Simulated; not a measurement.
Records of electronic-structure calculations.

### NaAsF6 (R-3):H_i (+1), local modes and isotope shifts

The cell holds 65 atoms: 8 Na, 8 As, 48 F and 1 H. Cell: a = 11.316 Å, b = 11.316 Å, c = 11.316 Å, α = 56.8°, β = 56.8°, γ = 56.8°. It derives from NaAsF6 (space group R-3). Nearest the centre at fractional (0.440, 0.226, 0.665): H65 at 0.79 Å, F12 at 0.88 Å, F14 at 1.61 Å, Na9 at 2.39 Å, F13 at 2.52 Å, As58 at 2.73 Å, F59 at 2.82 Å, F48 at 3.04 Å. The cell carries charge +1.

| Item | Value |
| --- | --- |
| method | plane-wave PAW DFT, PBEsol; finite-displacement force constants among the atoms nearest to a defect, the others at rest |
| program | unnamed code |
| settings | cutoff 420 eV, 1×1×1 k-mesh, smearing width 0.01 eV, host energy dense -1386.75 eV/atom, host miss at planned k 0.00066257 eV/atom, planned k 1x1x1 Gamma-centred, sites displaced 5, cell from the host's, relaxed in a run of its own |
| cost | 1 run, 2.9 min in all on 4 threads of Arm Neoverse V2, shared host (the runs of this entry) |
| notes | The cell carries charge +1 in a uniform background. One k-point samples the zone, so gaps and level spacings can miss the band edges. Limits: harmonic modes at zero temperature, the far atoms held, one cell of 65 atoms sampled at the zone centre, and PBEsol’s own bond lengths, which move frequencies by a few per cent. |
| atoms displaced | 5 |
| highest modes | 1959, 1189, 882, 575 cm⁻¹ |
| highest mode lies on | H65, share 0.94 |

The highest mode among the displaced atoms lies at 1959 cm⁻¹, with a share of 0.94 on H65. More than 3 % above the host's highest zone-centre mode (717 cm⁻¹, from a linear-response run of the host's unit cell, which may be at another functional or a lower cutoff, so it is good to some per cent) lie 1959 cm⁻¹ (H65), 1189 cm⁻¹ (H65), 882 cm⁻¹ (H65). A mode above the host's spectrum can't spread into the crystal, and holding atoms can only lower the highest mode, so that one is local unless the host has higher modes off the zone centre.

[Hosts, paths, dates, database ids (printed as entryN), source tags and the programs' standing remarks are cut or masked in the printed files.]
